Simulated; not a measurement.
## The hydrogen on a lattice site H_F in KF (Fm-3m) at charge +1

Wanted: the geometry of H_F at charge +1 in KF (Fm-3m), and the states that it brings. We take a cell of 54 host atoms with 1 F taken out and 1 H put in.

Calculated with an electronic-structure code; plane-wave PAW DFT, PBEsol; relaxation and single points of a defect supercell at fixed charge in a uniform background.

### Step 1. The structure

The cell holds 54 atoms: 27 K, 26 F and 1 H. Its edges and angles: a = 11.262 Å, b = 11.262 Å, c = 11.262 Å, α = 60.0°, β = 60.0°, γ = 60.0°. It derives from KF (space group Fm-3m). Nearest the centre at fractional (0.500, 0.500, 0.500): H28 at 0.00 Å, K29 at 2.65 Å, K35 at 2.65 Å, K51 at 2.65 Å, K47 at 2.65 Å, K45 at 2.65 Å, K33 at 2.65 Å, F12 at 3.75 Å. The cell carries charge +1.

Coordinates:

```xyz
54
Lattice="0.0000 7.9632 7.9632 7.9632 0.0000 7.9632 7.9632 7.9632 0.0000" Properties=species:S:1:pos:R:3 pbc="T T T"
K     0.0000    0.0000    0.0000
F     2.6544    2.6544    2.6544
K     2.6544    2.6544    0.0000
F     5.3088    5.3088    2.6544
K     5.3088    5.3088    0.0000
F     7.9632    7.9632    2.6544
K     2.6544    0.0000    2.6544
F     5.3088    2.6544    5.3088
K     5.3088    2.6544    2.6544
F     7.9632    5.3088    5.3088
K     7.9632    5.3088    2.6544
F    10.6177    7.9632    5.3088
K     5.3088    0.0000    5.3088
F     7.9632    2.6544    7.9632
K     7.9632    2.6544    5.3088
F    10.6177    5.3088    7.9632
K    10.6177    5.3088    5.3088
F    13.2721    7.9632    7.9632
K     0.0000    2.6544    2.6544
F     2.6544    5.3088    5.3088
K     2.6544    5.3088    2.6544
F     5.3088    7.9632    5.3088
K     5.3088    7.9632    2.6544
F     7.9632   10.6177    5.3088
K     2.6544    2.6544    5.3088
F     5.3088    5.3088    7.9632
K     5.3088    5.3088    5.3088
H     7.9632    7.9632    7.9632
K     7.9632    7.9632    5.3088
F    10.6177   10.6177    7.9632
K     5.3088    2.6544    7.9632
F     7.9632    5.3088   10.6177
K     7.9632    5.3088    7.9632
F    10.6177    7.9632   10.6177
K    10.6177    7.9632    7.9632
F    13.2721   10.6177   10.6177
K     0.0000    5.3088    5.3088
F     2.6544    7.9632    7.9632
K     2.6544    7.9632    5.3088
F     5.3088   10.6177    7.9632
K     5.3088   10.6177    5.3088
F     7.9632   13.2721    7.9632
K     2.6544    5.3088    7.9632
F     5.3088    7.9632   10.6177
K     5.3088    7.9632    7.9632
F     7.9632   10.6177   10.6177
K     7.9632   10.6177    7.9632
F    10.6177   13.2721   10.6177
K     5.3088    5.3088   10.6177
F     7.9632    7.9632   13.2721
K     7.9632    7.9632   10.6177
F    10.6177   10.6177   13.2721
K    10.6177   10.6177   10.6177
F    13.2721   13.2721   13.2721
```

Known beforehand: the electronic dielectric constant, 2.02, and the static one, 6.21, from a response run on this crystal (DFPT, PBEsol) at that run's own cell.

The cell's shortest repeat is 11.3 Å.

Spin is on, and the cell's moment is fixed at 1 μB.

### Step 2. Geometry, PBEsol

Each atom starts 0.05 Å or so off its site in a random direction: a symmetric start keeps its symmetry, and would miss off-centre moves and Jahn–Teller distortions. Forces are taken at one point at (¼, ¼, ¼). The cell holds 1 electron fewer than the neutral one, with a uniform background that keeps it neutral on the whole. The electron count is odd, so at least one spin is unpaired; this run locks the moment at 1 μB.

Contents of qp1_M1.relax/input.yaml:

```yaml
crystal:
  lattice:
    - [0.0, 2.6544134, 2.6544134]
    - [2.6544134, 0.0, 2.6544134]
    - [2.6544134, 2.6544134, 0.0]
  atoms:
    - { symbol: K, position: [0.0, 0.0, 0.0] }
    - { symbol: F, position: [0.5, 0.5, 0.5] }
  supercell: [3, 3, 3]
  defects: [{ substitution: { at: 27, symbol: H } }]
total_charge: 1
basis:
  ecutwfc: 420
  xc_grid: 2
hamiltonian:
  xc: pbesol
  pseudopotentials: { kind: paw, paw: { folder: soft_1 }, xc_functional: pbe }
kpoints:
  mp_grid: { grid: [1, 1, 1], shift: [0.25, 0.25, 0.25] }
magnetization:
  spin_polarized: true
  initial_magnetization: 1
  spin_locking: { lock_magnetization: hard }
scf:
  occupations: { method: fixed }
  max_iter: 100
output:
  forces: true
  charged_corrections: { epsilon: 2.02, static_epsilon: 6.21 }
relax:
  f_tol: 0.02
  max_steps: 80
  random_displacement: { amplitude: 0.05, seed: 1192 }
checkpoint:
  write: "../qp1_M1.relax.run"
  compress: false
  write_wavefunctions: true
  write_every: 100000
```

Run with:

```
$ dft run input.yaml --threads 4 --pin off --max-ram 7536MiB --backend cpu --events-out ev --progress --plain --runs-dir out
```

Numbers of over 12 decimals in the logs are rounded to 6 here.

The log of the run:

```text
[... repeated set-up lines and file paths are left out, and long positions are rounded to six places ...]
Engine: dft, x86_64-unknown-linux-gnu
Pseudopotentials: kind: paw
Pseudopotential: K, paw, valence charge 9, recommended cutoff 420 eV (normal), soft_1/K.paw
Pseudopotential: F, paw, valence charge 7, recommended cutoff 420 eV (normal), soft_1/F.paw
Pseudopotential: H, paw, valence charge 1, recommended cutoff 420 eV (normal), soft_1/H.paw
Functional definition: PBEsol
  exchange = pbesol_x
  correlation = pbesol_c
Crystal: 54 atoms, lattice volume = 1009.949 Å³
Basis set: ecut = 420 eV, 19795 PW (Γ), exchange–correlation on 160×160×160 points (8 copies of the dense FFT grid, shifted against one another)
Bands: 267, of which v1, the nominal top of the filled ones, is band 213 counted from 1 (212 counted from 0)
Symmetry: 1 space group operations
k-points: 1
Non-local potential: K, projectors of the file, l = 0: 3, l = 1: 2, l = 2: 2
Non-local potential: F, projectors of the file, l = 0: 2, l = 1: 2, l = 2: 1
Non-local potential: H, projectors of the file, l = 0: 2, l = 1: 1
PAW form: soft (Blöchl's): semilocal exchange-correlation on the pseudo side does not see the compensation charge
PAW frozen core: K, regenerated for the run's functional, and the local potential with it (the file was generated under x = pbe(κ = 0.804, μ = 0.219515), c = pbe(β = 0.066725))
PAW frozen core: F, regenerated for the run's functional, and the local potential with it (the file was generated under x = pbe(κ = 0.804, μ = 0.219515), c = pbe(β = 0.066725))
PAW one-centre angular grid: K, 110 points (default); XC on 64 Gauss nodes
PAW one-centre angular grid: F, 110 points (default); XC on 64 Gauss nodes
PAW one-centre angular grid: H, 110 points (default); XC on 64 Gauss nodes
Initial density: superposition of atomic densities (chi_scale 0.1, normalization cell, long waves kept (reshape's long-wave potential 0.44 eV rms))
Starting moments: Σ|m| = 1 μB on 54 of 54 sites
Initial wavefunctions: pseudopotential atomic-orbital guess
Functional: x = pbesol(κ = 0.804, μ = 0.123457), c = pbesol(β = 0.046)
SCF iter   1: F=—  HF=-61926.990883 eV  |F-HF|=—  |Δ(HF+E_count)|=         —  Δρ=1.09e-1 (↑1.06e-1 ↓1.09e-1)  dr2=4.24e2  dr2_m=2.10e-1  M=1.000 μB ∫|m|=1.074 μB  β_m=0.30  ethr=3.10e-3  ⟨swp⟩=5.0  Hψ=1536  notcnv=0  defer=102
preconditioner: auto → Resta (q_TF=auto, 2.362 Å⁻¹)  ε∞=3.2  [insulator: Δε(μ)=0.038 eV  Ē_g=15.049 eV  n_scr=228 (ndim 8)  ℏωp=22.5 eV  f_vac=0.000  ε∞_Penn≈3.2]
spin=Collinear: Resta preconditioning applied to the charge; magnetization (m = ρ↑ − ρ↓) channel mixes plain (no charge-response kernel on spin).
SCF iter   2: F=—  HF=-61838.519151 eV  |F-HF|=—  |Δ(HF+E_count)|=    8.85e1  Δρ=2.43e-2 (↑1.99e-2 ↓2.43e-2)  dr2=2.80e1  dr2_m=3.25e-1  M=1.000 μB ∫|m|=1.080 μB  β_m=0.32  ethr=3.10e-3  ⟨swp⟩=4.0  Hψ=1175  notcnv=0  defer=100
SCF iter   3: F=—  HF=-61832.789865 eV  |F-HF|=—  |Δ(HF+E_count)|=    5.73e0  Δρ=1.75e-2 (↑1.32e-2 ↓1.75e-2)  dr2=1.18e1  dr2_m=2.24e-1  M=1.000 μB ∫|m|=1.096 μB  β_m=0.46  ethr=3.10e-3  ⟨swp⟩=2.5  Hψ=974  notcnv=0  defer=101
SCF iter   4: F=—  HF=-61831.538284 eV  |F-HF|=—  |Δ(HF+E_count)|=    1.25e0  Δρ=1.58e-2 (↑8.17e-3 ↓1.58e-2)  dr2=5.48e0  dr2_m=4.01e-1  M=1.000 μB ∫|m|=1.151 μB  β_m=0.48  ethr=2.77e-3  ⟨swp⟩=2.0  Hψ=898  notcnv=0  defer=102
SCF iter   5: F=—  HF=-61831.000790 eV  |F-HF|=—  |Δ(HF+E_count)|=   5.37e-1  Δρ=9.20e-3 (↑4.44e-3 ↓9.20e-3)  dr2=1.70e0  dr2_m=1.78e-1  M=1.000 μB ∫|m|=1.110 μB  β_m=0.69  ethr=1.29e-3  ⟨swp⟩=2.5  Hψ=880  notcnv=0  defer=103
SCF iter   6: F=—  HF=-61831.124973 eV  |F-HF|=—  |Δ(HF+E_count)|=   1.24e-1  Δρ=4.48e-3 (↑2.46e-3 ↓4.48e-3)  dr2=4.13e-1  dr2_m=2.95e-2  M=1.000 μB ∫|m|=1.073 μB  β_m=0.65  ethr=4.01e-4  ⟨swp⟩=2.5  Hψ=910  notcnv=0  defer=103
SCF iter   7: F=—  HF=-61831.109963 eV  |F-HF|=—  |Δ(HF+E_count)|=   1.50e-2  Δρ=1.94e-3 (↑1.13e-3 ↓1.94e-3)  dr2=1.00e-1  dr2_m=9.02e-3  M=1.000 μB ∫|m|=1.056 μB  β_m=0.70  ethr=9.71e-5  ⟨swp⟩=3.0  Hψ=849  notcnv=0  defer=105
SCF iter   8: F=—  HF=-61831.119505 eV  |F-HF|=—  |Δ(HF+E_count)|=   9.54e-3  Δρ=7.72e-4 (↑4.08e-4 ↓7.72e-4)  dr2=1.40e-2  dr2_m=8.22e-4  M=1.000 μB ∫|m|=1.041 μB  β_m=0.73  ethr=2.36e-5  ⟨swp⟩=3.5  Hψ=786  notcnv=0  defer=105
SCF iter   9: F=—  HF=-61831.120041 eV  |F-HF|=—  |Δ(HF+E_count)|=   5.37e-4  Δρ=6.45e-4 (↑2.91e-4 ↓6.45e-4)  dr2=6.40e-3  dr2_m=5.69e-4  M=1.000 μB ∫|m|=1.039 μB  β_m=0.62  ethr=3.30e-6  ⟨swp⟩=2.0  Hψ=928  notcnv=0  defer=105
SCF iter  10: F=—  HF=-61831.120719 eV  |F-HF|=—  |Δ(HF+E_count)|=   6.78e-4  Δρ=2.48e-4 (↑1.08e-4 ↓2.48e-4)  dr2=1.13e-3  dr2_m=1.41e-4  M=1.000 μB ∫|m|=1.037 μB  β_m=0.72  ethr=1.50e-6  ⟨swp⟩=2.0  Hψ=787  notcnv=0  defer=105
SCF iter  11: F=—  HF=-61831.120753 eV  |F-HF|=—  |Δ(HF+E_count)|=   3.42e-5  Δρ=1.58e-4 (↑1.05e-4 ↓1.58e-4)  dr2=4.52e-4  dr2_m=2.13e-5  M=1.000 μB ∫|m|=1.037 μB  β_m=0.64  ethr=2.66e-7  ⟨swp⟩=2.5  Hψ=803  notcnv=0  defer=105
SCF iter  12: F=—  HF=-61831.120700 eV  |F-HF|=—  |Δ(HF+E_count)|=   5.33e-5  Δρ=8.06e-5 (↑4.19e-5 ↓8.06e-5)  dr2=1.25e-4  dr2_m=8.24e-6  M=1.000 μB ∫|m|=1.037 μB  β_m=0.62  ethr=1.06e-7  ⟨swp⟩=2.5  Hψ=799  notcnv=0  defer=105
SCF iter  13: F=—  HF=-61831.120689 eV  |F-HF|=—  |Δ(HF+E_count)|=   1.03e-5  Δρ=3.17e-5 (↑1.86e-5 ↓3.17e-5)  dr2=2.91e-5  dr2_m=2.44e-6  M=1.000 μB ∫|m|=1.037 μB  β_m=0.66  ethr=2.94e-8  ⟨swp⟩=2.0  Hψ=786  notcnv=0  defer=105
SCF iter  14: F=-61831.120691 eV  HF=-61831.120693 eV  |F-HF|=2.67e-6  |Δ(HF+E_count)|=   4.05e-6  Δρ=1.28e-5 (↑9.98e-6 ↓1.28e-5)  dr2=4.95e-6  dr2_m=6.57e-8  M=1.000 μB ∫|m|=1.037 μB  ethr=2.35e-9  ⟨swp⟩=3.0  Hψ=1319  notcnv=0
SCF 1 converged in 14 iterations: F = -61831.120691 eV  dr2 = 4.95e-6
  greatest PAW one-centre occupation: 0.987 electrons in one spin orbital (limit 2), on the K atom at site 34 (counted from 0), in its partial waves of l = 0
relax step   1: F+E_penalty+E_count = -61831.12069065 eV  Δ(F+E_penalty+E_count) = +0.000e0 eV  max|allowed force component| = 8.200e-1 eV/Å  Δτ_max = 0.0000 Å  (14 SCF iters, dr2 threshold 1.00e-5 eV, accepted)
[... the SCF cycles and remarks between the steps are left out from here to the last step ...]
relax step   2: F+E_penalty+E_count = -61831.92340512 eV  Δ(F+E_penalty+E_count) = -8.027e-1 eV  max|allowed force component| = 1.425e-1 eV/Å  Δτ_max = 0.1949 Å  (8 SCF iters, dr2 threshold 4.20e-5 eV, accepted)
relax step   3: F+E_penalty+E_count = -61831.97800210 eV  Δ(F+E_penalty+E_count) = -5.460e-2 eV  max|allowed force component| = 4.945e-2 eV/Å  Δτ_max = 0.0606 Å  (7 SCF iters, dr2 threshold 1.27e-6 eV, accepted)
SCF iter   1: F=—  HF=-61831.982814 eV  |F-HF|=—  |Δ(HF+E_count)|=         —  Δρ=1.05e-3 (↑1.05e-3 ↓1.02e-3)  dr2=2.83e-2  dr2_m=8.18e-4  M=1.000 μB ∫|m|=1.023 μB  β_m=0.30  ethr=1.02e-4  ⟨swp⟩=4.5  Hψ=1073  notcnv=0  defer=105
SCF iter   2: F=—  HF=-61831.979786 eV  |F-HF|=—  |Δ(HF+E_count)|=   3.03e-3  Δρ=6.92e-4 (↑6.92e-4 ↓6.64e-4)  dr2=1.15e-2  dr2_m=4.30e-4  M=1.000 μB ∫|m|=1.022 μB  β_m=0.56  ethr=6.65e-6  ⟨swp⟩=2.5  Hψ=811  notcnv=0  defer=105
SCF iter   3: F=—  HF=-61831.983055 eV  |F-HF|=—  |Δ(HF+E_count)|=   3.27e-3  Δρ=1.13e-4 (↑1.13e-4 ↓1.08e-4)  dr2=1.99e-4  dr2_m=1.59e-5  M=1.000 μB ∫|m|=1.022 μB  β_m=0.71  ethr=2.70e-6  ⟨swp⟩=3.0  Hψ=774  notcnv=0  defer=105
SCF iter   4: F=—  HF=-61831.983726 eV  |F-HF|=—  |Δ(HF+E_count)|=   6.71e-4  Δρ=4.89e-5 (↑4.89e-5 ↓4.86e-5)  dr2=6.59e-5  dr2_m=1.13e-6  M=1.000 μB ∫|m|=1.022 μB  β_m=0.65  ethr=4.67e-8  ⟨swp⟩=2.5  Hψ=939  notcnv=0  defer=103
SCF iter   5: F=—  HF=-61831.985197 eV  |F-HF|=—  |Δ(HF+E_count)|=   1.47e-3  Δρ=1.62e-5 (↑1.33e-5 ↓1.62e-5)  dr2=1.31e-5  dr2_m=6.02e-7  M=1.000 μB ∫|m|=1.022 μB  β_m=0.82  ethr=1.55e-8  ⟨swp⟩=2.0  Hψ=857  notcnv=0  defer=103
SCF iter   6: F=—  HF=-61831.985217 eV  |F-HF|=—  |Δ(HF+E_count)|=   2.00e-5  Δρ=6.16e-6 (↑6.16e-6 ↓5.57e-6)  dr2=1.83e-6  dr2_m=1.30e-7  M=1.000 μB ∫|m|=1.022 μB  β_m=0.91  ethr=3.09e-9  ⟨swp⟩=3.0  Hψ=810  notcnv=0  defer=103
SCF iter   7: F=—  HF=-61831.985221 eV  |F-HF|=—  |Δ(HF+E_count)|=   3.53e-6  Δρ=2.64e-6 (↑2.64e-6 ↓2.18e-6)  dr2=2.01e-7  dr2_m=7.39e-9  M=1.000 μB ∫|m|=1.022 μB  β_m=0.94  ethr=4.31e-10  ⟨swp⟩=3.0  Hψ=850  notcnv=0  defer=103
SCF iter   8: F=—  HF=-61831.985221 eV  |F-HF|=—  |Δ(HF+E_count)|=   1.44e-7  Δρ=2.08e-6 (↑2.07e-6 ↓2.08e-6)  dr2=1.06e-7  dr2_m=1.40e-10  M=1.000 μB ∫|m|=1.022 μB  β_m=0.80  ethr=2.35e-11  ⟨swp⟩=4.0  Hψ=1394  notcnv=0
SCF iter   9: F=-61831.985221 eV  HF=-61831.985221 eV  |F-HF|=5.79e-9  |Δ(HF+E_count)|=   1.61e-8  Δρ=6.14e-7 (↑6.02e-7 ↓6.14e-7)  dr2=9.92e-9  dr2_m=7.49e-11  M=1.000 μB ∫|m|=1.022 μB  ethr=2.35e-11  ⟨swp⟩=3.0  Hψ=1330  notcnv=0
SCF 4 converged in 9 iterations: F = -61831.985221 eV  dr2 = 9.92e-9
relax step   4: F+E_penalty+E_count = -61831.98522107 eV  Δ(F+E_penalty+E_count) = -7.219e-3 eV  max|allowed force component| = 3.182e-3 eV/Å  Δτ_max = 0.0198 Å  (9 SCF iters, accepted)
NSCF: frozen V_eff on 1 k-points
the search or the solves at the SCF's close seem to have found levels that the self-consistency loop had missed (the run counts 2). By its estimate they hold under 1e-12 electrons; where the run keeps them, the occupations were computed again with them
SCF converged after 9 iterations
Stability checked in part: among states of this total moment the steps that led to this state did not find it unstable. No probe was made; neither looks for a lower state of another moment (fixed_total_moment; see scf.lower_state_search)
Magnetization: 1.0000 μB (213.0000 up, 212.0000 down)
Absolute magnetization: 1.0222 μB (∫|ρ↑−ρ↓|, with the PAW one-centre terms)
Spin contamination: 0.0008 ħ² per cell (⟨S²⟩ above its minimum at these occupations)
Per-site moments (μB) at R_I (Å): [(0.000138374, 1.081410), (-6.048332130653098e-8, 1.091864), (1.4687194786606012e-5, 1.092006), [... 51 left out ...]
Free energy (F): -61831.985221 eV
Harris-Foulkes:  -61831.985221 eV  (|F-HF|=5.79e-9)
Internal energy: -61831.985221 eV  (E = F + TS)
E sigma→0 (E₀):  -61831.985221 eV
Fermi energy:    1.509102 (↑ 1.508495, ↓ 1.509102) eV
--- Per-component energies (eV) ---
  E_band       = -3296.081637
  E_kinetic    = 12042.441435
  E_local      = -29842.955653  (includes V_loc(G=0)·N_el)
  E_nonlocal   = 2636.340396
  E_hartree    = 10786.768122
  E_xc         = -5616.037855
  E_vxc        = -7020.734813  (∫ρ·V_xc dr)
  E_paw        = -25717.549530  (= ΣΔE_a)
  E_vpaw       = -2684.725642  (= ΣTr[D̂ρ^β])
  E_aug_tail   = 0.017243  (compensation charges beyond the density's cutoff)
  E_ewald      = -26125.025791
  E_core_change = 4.016412  (= ΣΔE_core)
  E_smearing   = -0.000000  (= −TS)
  E_closure    = -0.000000  (closes the sum)
  E_deformation_potential = 12.996011  (in the stress; not in F)
  Σ components = -61831.985221   (vs F -61831.985221, Δ=0.00e0)
--- Forces (eV/Å), atoms counted from 1 ---
  atom   1  K      0.00002066    -0.00055321     0.00042135
  atom   2  F      0.00056816     0.00072925     0.00080823
  [... 9 atoms left out ...]
  atom  12  F     -0.00067196    -0.00082694    -0.00032640
  [... 15 atoms left out ...]
  atom  28  H     -0.00318261     0.00068767     0.00028553
  atom  29  K      0.00002713    -0.00026970     0.00051208
  atom  30  F      0.00080505     0.00133147    -0.00007583
  [... 1 atom left out ...]
  atom  32  F     -0.00077064    -0.00101604    -0.00027009
  atom  33  K     -0.00039583    -0.00098881     0.00007088
  [... 1 atom left out ...]
  atom  35  K      0.00143809     0.00143120    -0.00070063
  [... 9 atoms left out ...]
  atom  45  K      0.00073676     0.00116180     0.00121205
  [... 1 atom left out ...]
  atom  47  K      0.00054997     0.00108521     0.00041210
  [... 3 atoms left out ...]
  atom  51  K      0.00000985    -0.00056152     0.00029454
  [... 3 atoms left out ...]
  max |Σ_I F_I| component: 3.06e-5 eV/Å
--- Charged-cell corrections in eV (Makov–Payne, q = +1.000 e, ε = 6.210) ---
  F (periodic)     = -61831.985221  (uncorrected; the corrections below are reported, never added to it)
  E_corr1          = +0.333762  (monopole, q²α_M/2εL)
  F Makov-Payne    = -61831.651459  (F + E_corr1; no measured alignment; for a localised charge, not one spread in a band: unchecked)
  no potential alignment in this run, which stands beside a crystal: run the host's input off dft write-host-input, and read the two finished runs by dft place-levels (neither reads a slab, a wire or a sheet, whose cell leaves a vacuum)
--- Band table (eV) ---
  k-point 0 ↑: bands = ["-24.5710", "-24.5521", "-24.5501", "-24.5499", [... 259 left out ...] "11.9409", "11.9411", "11.9460", "12.0945"]
  k-point 0 ↓: bands = ["-24.5659", "-24.5471", "-24.5451", "-24.5449", [... 259 left out ...] "11.9626", "11.9628", "12.0716", "12.1182"]
--- Relaxed structure (4 steps of the walk, 4 accepted, 0 SCFs on fresh bases) ---
  F+E_penalty+E_count = -61831.98522107 eV   max|allowed force component| = 3.182e-3 eV/Å
  atoms:
    - { symbol: K, position: [0.000228, 0.000406, -0.000238] }
    - { symbol: F, position: [0.166512, 0.166631, 0.165887] }
    [... 9 atoms left out ...]
    - { symbol: F, position: [0.173119, 0.500506, 0.826857] }
    [... 15 atoms left out ...]
    - { symbol: H, position: [0.499240, 0.501198, 0.500377] }
    - { symbol: K, position: [0.320702, 0.321034, 0.679281] }
    - { symbol: F, position: [0.500270, 0.500504, 0.826599] }
    [... 1 atom left out ...]
    - { symbol: F, position: [0.500301, 0.827529, 0.172683] }
    - { symbol: K, position: [0.320828, 0.679940, 0.320285] }
    [... 1 atom left out ...]
    - { symbol: K, position: [0.320703, 0.680022, 0.679092] }
    [... 9 atoms left out ...]
    - { symbol: K, position: [0.679506, 0.321081, 0.320355] }
    [... 1 atom left out ...]
    - { symbol: K, position: [0.679667, 0.321040, 0.679024] }
    [... 3 atoms left out ...]
    - { symbol: K, position: [0.679718, 0.679772, 0.320356] }
    [... 3 atoms left out ...]
```

Elapsed: 1.9 min, on 4 threads of Intel Xeon Platinum 8259CL at 2.50GHz (Skylake/Cascade Lake), shared host; peak memory 3 GiB.

The steps of the relaxation:

```tsv
step	energy less that of the first step (eV)	largest force component (eV/Å)
1	0.0000	0.8200
2	-0.8027	0.1425
3	-0.8573	0.0495
4	-0.8645	0.0032
```

The atoms that moved most (Å, from the sites as typed, ahead of the random displacement, the mean shift of all atoms taken out):

```tsv
atom	dx	dy	dz	length
K29	0.001	0.000	-0.204	0.204
K35	0.204	-0.001	0.000	0.204
K33	0.000	-0.203	0.001	0.203
K51	-0.001	0.001	0.203	0.203
K45	-0.202	-0.001	-0.001	0.202
K47	-0.001	0.202	0.000	0.202
F30	-0.051	-0.051	0.001	0.072
F22	0.051	0.000	0.049	0.071
```

The largest force component ends at 0.0032 eV/Å, within the tolerance of 0.02 eV/Å. The energy fell by 0.86 eV, counted from the randomly displaced start.

Neighbours of H28 at the end:

```tsv
atom	distance (Å)
K35	2.847
K33	2.855
K29	2.856
K51	2.859
K47	2.859
K45	2.868
F16	3.674
F12	3.675
F30	3.676
F34	3.677
F10	3.679
F32	3.683
F24	3.683
F46	3.688
F22	3.689
F26	3.690
```

[end of part 1 of 2]

[Logs are printed without paths, hosts, clocks, repeated set-up lines and the standing remarks that a program may print on its own settings, such as how far it seeks lower states.]

[Hosts, paths, dates, database ids (printed as entryN), source tags and the programs' standing remarks are cut or masked in the printed files.]

[A defect's name tells the site on which it was built; relaxed atoms can leave that site.]

[For some hosts the program warned that the k-mesh of the response run may be too coarse for force constants and the static dielectric constant; such warnings are not shown here.]
